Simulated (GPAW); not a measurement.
## How InP absorbs and reflects light

Aim: the dielectric function of InP, and the optical constants that follow from it. The cell comes from an older database entry, whose edges can differ from later determinations, mostly by under a per cent.

Calculated with GPAW 26.7.0; DFT, PBE, plane-wave PAW (GPAW data sets), scalar-relativistic, RPA, optical limit.

The database entry behind the starting cell differs from later determinations by our own check (0.1 to 0.3 % short, probably kX units), so it need not match the best structure at ambient conditions.

### 1. The structure

Symmetry: F-43m, No. 216, cubic system. The conventional cell has a = 5.861 Å, b = 5.861 Å, c = 5.861 Å, α = 90.00°, β = 90.00°, γ = 90.00°. In has 4 P at 2.54 Å nearest. Nearest to P lie 4 In at 2.54 Å. Farther neighbours are not listed.

Coordinates:

```cif
data_structure
_symmetry_space_group_name_H-M 'P 1'
_symmetry_Int_Tables_number 1
_cell_length_a 4.1444
_cell_length_b 4.1444
_cell_length_c 4.1444
_cell_angle_alpha 60.000
_cell_angle_beta 60.000
_cell_angle_gamma 60.000
_cell_volume 50.33
loop_
_atom_site_label
_atom_site_type_symbol
_atom_site_fract_x
_atom_site_fract_y
_atom_site_fract_z
_atom_site_occupancy
In1 In 0.00000 0.00000 0.00000 1
P2 P 0.75000 0.75000 0.75000 1
```

### 2. Ground state

The self-consistent density comes first; it also tells whether there is a gap, which decides the occupations and the need for a Drude term.

This step: DFT, PBE, plane-wave PAW (GPAW data sets), scalar-relativistic, ground state (GPAW 26.7.0).

Input file gs.py:

```python
from ase import Atoms
from ase.dft.bandgap import bandgap
from gpaw import GPAW, PW, FermiDirac

atoms = Atoms(['In', 'P'],
              cell=[[0.000000000000, 2.930500000000, 2.930500000000],
                    [2.930500000000, 0.000000000000, 2.930500000000],
                    [2.930500000000, 2.930500000000, 0.000000000000]],
              scaled_positions=[[0.000000000000, 0.000000000000, 0.000000000000],
                                [0.750000000000, 0.750000000000, 0.750000000000]],
              pbc=[True, True, True])
atoms.calc = GPAW(mode=PW(550), xc='PBE', kpts={'size': (7, 7, 7), 'gamma': True},
                  occupations=FermiDirac(0.05), maxiter=150, txt='gs.txt')
print('energy (eV)', atoms.get_potential_energy())
print('Fermi level (eV)', atoms.calc.get_fermi_level())
print('valence electrons', atoms.calc.get_number_of_electrons())
print('gap (eV)', bandgap(atoms.calc, output=None)[0])
print('direct gap (eV)', bandgap(atoms.calc, direct=True, output=None)[0])
atoms.calc.write('gs.gpw')
```

Run with:

```
$ OMP_NUM_THREADS=1 python gs.py
```

Numbers of over 12 decimals in the logs are rounded to 6 here.

What it wrote:

```text
__  _  _
 | _ |_)|_||  |
 |__||  | ||/\| - 26.7.0

Versions:
  Python: 3.12.14
  ASE:    3.29.0
  Numpy:  2.5.5
  Scipy:  1.18.1
  Libxc:  7.0.0

Input parameters:
  mode=PW(ecut=550.0),
  kpts=MonkhorstPack(size=(7, 7, 7), gamma=True),
  maxiter=150,
  occupations=Occupations(name='fermi-dirac', width=0.05, fixmagmom=False),
  xc=XC(name='PBE')

Diagonalizing LCAO Hamiltonian
Converting LCAO to pw mode

                     P

       In

Atoms  # Å, Bohr magnetons
|   | symbol |        x |        y |        z |    initial magnetic moments |
| 0 |     In | 0.000000 | 0.000000 | 0.000000 | ( 0.0000,  0.0000,  0.0000) |
| 1 |      P | 4.395750 | 4.395750 | 4.395750 | ( 0.0000,  0.0000,  0.0000) |

Unit cell  # Å
| periodic |        x |        y |        z |  lengths |    angles |
|      yes | 0.000000 | 2.930500 | 2.930500 | 4.144353 | 60.000000 |
|      yes | 2.930500 | 0.000000 | 2.930500 | 4.144353 | 60.000000 |
|      yes | 2.930500 | 2.930500 | 0.000000 | 4.144353 | 60.000000 |

Number of symmetries: 24
Symmetry operations  # r_c * U_cc + t_c -> r_c
|    | kind |            matrix            |
|  0 |  E   |  1, 0, 0,  0, 1, 0,  0, 0, 1 |
|  1 |  σ   |  1, 0, 0,  0, 0, 1,  0, 1, 0 |
|  2 |  σ   |  1, 0,-1,  0, 1,-1,  0, 0,-1 |
|  3 |  C3  |  1, 0,-1,  0, 0,-1,  0, 1,-1 |
|  4 |  C3  |  1,-1, 0,  0,-1, 1,  0,-1, 0 |
|  5 |  σ   |  1,-1, 0,  0,-1, 0,  0,-1, 1 |
|  6 |  σ   |  0, 1, 0,  1, 0, 0,  0, 0, 1 |
|  7 |  C3  |  0, 1, 0,  0, 0, 1,  1, 0, 0 |
|  8 |  C2  |  0, 1,-1,  1, 0,-1,  0, 0,-1 |
|  9 |  S4  |  0, 1,-1,  0, 0,-1,  1, 0,-1 |
| 10 |  C3  |  0, 0, 1,  1, 0, 0,  0, 1, 0 |
| 11 |  σ   |  0, 0, 1,  0, 1, 0,  1, 0, 0 |
| 12 |  S4  |  0, 0,-1,  1, 0,-1,  0, 1,-1 |
| 13 |  C3  |  0, 0,-1,  0, 1,-1,  1, 0,-1 |
| 14 |  S4  |  0,-1, 1,  1,-1, 0,  0,-1, 0 |
| 15 |  C2  |  0,-1, 1,  0,-1, 0,  1,-1, 0 |
| 16 |  C3  |  0,-1, 0,  1,-1, 0,  0,-1, 1 |
| 17 |  S4  |  0,-1, 0,  0,-1, 1,  1,-1, 0 |
| 18 |  S4  | -1, 1, 0, -1, 0, 1, -1, 0, 0 |
| 19 |  C3  | -1, 1, 0, -1, 0, 0, -1, 0, 1 |
| 20 |  C3  | -1, 0, 1, -1, 1, 0, -1, 0, 0 |
| 21 |  S4  | -1, 0, 1, -1, 0, 0, -1, 1, 0 |
| 22 |  σ   | -1, 0, 0, -1, 1, 0, -1, 0, 1 |
| 23 |  C2  | -1, 0, 0, -1, 0, 1, -1, 1, 0 |

BZ-sampling:
  Number of BZ points: 343
  Number of IBZ points: 20

  Monkhorst-Pack size: [7, 7, 7]
  Monkhorst-Pack shift: [0, 0, 0]

K-points  # in reciprocal-cell coordinates
|     |                                coordinates |     weight |
|   0 | (  0.00000000,   0.00000000,   0.00000000) | 0.00291545 |
|   1 | (  0.14285714,   0.14285714,   0.00000000) | 0.01749271 |
|   2 | (  0.14285714,   0.14285714,   0.14285714) | 0.02332362 |
|   3 | (  0.28571429,   0.14285714,   0.14285714) | 0.03498542 |
|   4 | (  0.28571429,   0.28571429,   0.00000000) | 0.01749271 |
|   5 | (  0.28571429,   0.28571429,   0.14285714) | 0.06997085 |
|   6 | (  0.28571429,   0.28571429,   0.28571429) | 0.02332362 |
|   7 | (  0.42857143,  -0.28571429,  -0.28571429) | 0.03498542 |
|   8 | (  0.42857143,   0.28571429,  -0.42857143) | 0.13994169 |
|   9 | (  0.42857143,   0.28571429,  -0.28571429) | 0.06997085 |
| ... |                                            |            |
|  19 | (  0.42857143,   0.42857143,   0.42857143) | 0.02332362 |

Plane wave coefficients: 1486
Cutoff: 550.0 eV

Spin-components: 1 (collinear spins)
Bands:           13
Projectors:      11
Spin-degeneracy: 2
Datatype:        complex128

Parallelization:
  kpt:    1
  domain: 1
  band:   1

Density:
  Valence electrons: 18.0
  Components: 1
  Grid points: [24 24 24]
  Charge: 0.0  # |e|

Potential:
  Grid points: [24 24 24]

species:
  In:
    name:    Indium
    id:
    Z:       49.0
    valence: 13
    core:    36
    charge:  0.0  # [|e|]
    compensation charges:
      type: gauss
      rc: 0.36  # [Å]
      lmax: 2
    cutoffs:
      filter: 2.09  # [Å]
      core: 2.48  # [Å]
    projectors
    | kind |    occ | energy [eV] | rcut [Å] |
    |   5s |  2.000 |      -8.203 |    1.185 |
    |   5p |  1.000 |      -2.521 |    1.244 |
    |   4d | 10.000 |     -18.629 |    1.148 |
    |    s |        |      19.008 |    1.185 |
    |    p |        |      24.691 |    1.244 |
    |    d |        |       8.583 |    1.148 |

    Using partial waves for In as LCAO basis

  P:
    name:    Phosphorus
    id:
    Z:       15.0
    valence: 5
    core:    10
    charge:  0.0  # [|e|]
    compensation charges:
      type: gauss
      rc: 0.30  # [Å]
      lmax: 2
    cutoffs:
      filter: 1.69  # [Å]
      core: 1.81  # [Å]
    projectors
    | kind |    occ | energy [eV] | rcut [Å] |
    |   3s |  2.000 |     -13.968 |    0.953 |
    |   3p |  3.000 |      -5.506 |    0.953 |
    |    s |        |      13.244 |    0.953 |
    |    p |        |      21.705 |    0.953 |
    |    d |        |       0.000 |    0.953 |

    Using partial waves for P as LCAO basis

Reference energy: -169278.333319  # eV

eigensolver:
  PPCG
  Converge bands: occupied
  niter=2

density mixing:
  MSR1-Mixer
  Pratt-step length: 0.05
  Maximum mixing coefficient: 0.75
  Old densities: 10
  SVD Regularization: 0.005
  Good broyden scale: 1.0
  Trust region scale: 1.0
  Backstep threshold: 4.0
  History deletion threshold: 6.0
  Fourier metric: weight=20.0, sigma=0.015

occupation numbers:
  Fermi-Dirac:
    width: 0.0500  # eV

poisson solver:
  ecut: 4400.0  # eV

xc functional:
  name: PBE with 2 nearest neighbor stencil

convergence criteria:
- Maximum [total energy] change in last 3 cyles: 0.0005 eV / valence electron
- Maximum integral of absolute [dens]ity change: 0.0001 electrons / valence electron
- Maximum integral of absolute [eigenst]ate change: 4e-08 eV^2 / valence electron
maximum number of iterations: 150

SCF iterations
|iter     |      energy | eigst |  dens |
|iter:   1||   -8.960175 | -0.26 |       |
|iter:   2||   -8.886002 | -2.06 | -1.11 |
|iter:   3||   -8.606911 | -1.54 | -1.16 |
|iter:   4||   -8.605707 | -2.96 | -1.71 |
|iter:   5||   -8.605873c| -3.72 | -2.21 |
|iter:   6||   -8.605946c| -5.00 | -2.91 |
|iter:   7||   -8.605953c| -6.08 | -3.46 |
|iter:   8||   -8.605953c| -7.13 | -4.21c|
|iter:   9||   -8.605953c| -7.63c| -5.17c|

Converged in 9 steps
SCF loop duration: 5.741 s (0.638 s/step)
Energy contributions relative to reference atoms: (reference = -169278.333319)

Energy contributions:
  Kinetic:          22.538745
  Coulomb:         -20.620597
  Zero:              0.133736
  External:          0.000000
  Xc:              -10.657834
  Entropy:          -0.000007
  Spinorbit:         0.000000
  ----------------------------
  Free energy:      -8.605957
  Extrapolated:     -8.605953

dipole moment: (-16.909246, -16.909246, -16.909246)  # |e|*Ang

Fermi level: 5.303
Eigenvalues  # (at kpt = [0.000, 0.000, 0.000])
| band index |      eig [eV] | occ [0-2] |
|          0 |        -9.182 |     2.000 |
|          1 |        -9.182 |     2.000 |
|          2 |        -9.182 |     2.000 |
|          3 |        -9.028 |     2.000 |
|          4 |        -9.028 |     2.000 |
|          5 |        -6.603 |     2.000 |
|          6 |         4.919 |     1.999 |
|          7 |         4.919 |     1.999 |
|          8 |         4.919 |     1.999 |
|          9 |         5.629 |     0.003 |
|         10 |         8.982 |     0.000 |
|         11 |         8.982 |     0.000 |
|         12 |         8.982 |     0.000 |

Gap: 0.710 eV
Transition (v -> c):
  (s=0, k=0, n=8, [0.00, 0.00, 0.00]) -> (s=0, k=0, n=9, [0.00, 0.00, 0.00])
No difference between direct/indirect transitions

--- standard output ---
energy (eV) -8.605953
Fermi level (eV) 5.303136
valence electrons 18.0
gap (eV) 0.710206
direct gap (eV) 0.710206
```

Wall time 7.4 s (1 thread of Arm Neoverse V2, shared host); peak memory 0.14 GiB.

Numbers from this step:

| Quantity | Value |
| --- | --- |
| energy | -8.606 eV |
| Fermi energy | 5.303 eV |
| gap on the k-mesh | 0.7102 eV |
| direct gap on the mesh | 0.7102 eV |
| electrons | 18 |

There is a gap, 0.71 eV on this mesh (points off the mesh can give less), so no carriers' term is needed.

### 3. Bands for the response

At the fixed density, many empty bands are solved on the mesh of the response, since the spectrum sums over them.

This step: DFT, PBE, plane-wave PAW (GPAW data sets), scalar-relativistic, bands at fixed density (GPAW 26.7.0).

Input file nscf.py:

```python
from ase.dft.bandgap import bandgap
from gpaw import GPAW, FermiDirac

calc = GPAW('gs.gpw').fixed_density(kpts={'size': (11, 11, 11), 'gamma': True}, nbands=44, convergence={'bands': 38},
                                    occupations=FermiDirac(0.001), txt='nscf.txt')
print('gap (eV)', bandgap(calc, output=None)[0])
print('direct gap (eV)', bandgap(calc, direct=True, output=None)[0])
print('top band over the Fermi level (eV)', min(calc.get_eigenvalues(kpt=k)[37] for k in range(len(calc.get_ibz_k_points()))) - calc.get_fermi_level())
calc.write('full.gpw', mode='all')
```

Run with:

```
$ OMP_NUM_THREADS=1 python nscf.py
```

What it wrote:

```text
Diagonalizing LCAO Hamiltonian
Converting LCAO to pw mode
convergence criteria:
- Maximum integral of absolute [eigenst]ate change: 4e-08 eV^2 / valence electron
maximum number of iterations: 150

SCF iterations
|iter     |      energy | eigst |  dens |
|iter:   1||             | +3.72 |       |
|iter:   2||             | +2.27 |       |
|iter:   3||             | +1.29 |       |
|iter:   4||             | +0.30 |       |
|iter:   5||             | -0.59 |       |
|iter:   6||             | -1.41 |       |
|iter:   7||             | -2.22 |       |
|iter:   8||             | -3.03 |       |
|iter:   9||             | -3.85 |       |
|iter:  10||             | -4.62 |       |
|iter:  11||             | -5.35 |       |
|iter:  12||             | -6.06 |       |
|iter:  13||             | -6.67 |       |
|iter:  14||             | -7.27 |       |
|iter:  15||             | -7.77c|       |
SCF steps: 15
  __  _  _
 | _ |_)|_||  |
 |__||  | ||/\| - 26.7.0

Versions:
  Python: 3.12.14
  ASE:    3.29.0
  Numpy:  2.5.5
  Scipy:  1.18.1
  Libxc:  7.0.0

Input parameters:
  mode=PW(ecut=550.0),
  convergence={'bands': 38},
  gpts=array([24, 24, 24]),
  kpts=MonkhorstPack(size=(11, 11, 11), gamma=True),
  maxiter=150,
  nbands=44,
  occupations=Occupations(name='fermi-dirac', width=0.001, fixmagmom=False),
  parallel={},
  xc=XC(name='PBE')

--- standard output ---
gap (eV) 0.710206
direct gap (eV) 0.710206
top band over the Fermi level (eV) 31.867914
```

Elapsed: 82 s, on 1 thread; peak memory 0.22 GiB.

(Part 1 of 2 ends here.)

[Machine, clock and banner lines and Python warnings are left out of the logs.]

[Logs are printed without paths, hosts, clocks, repeated set-up lines and the standing remarks that a program may print on its own settings, such as how far it seeks lower states.]

[Hosts, paths, dates, database ids (printed as entryN), source tags and the programs' standing remarks are cut or masked in the printed files.]
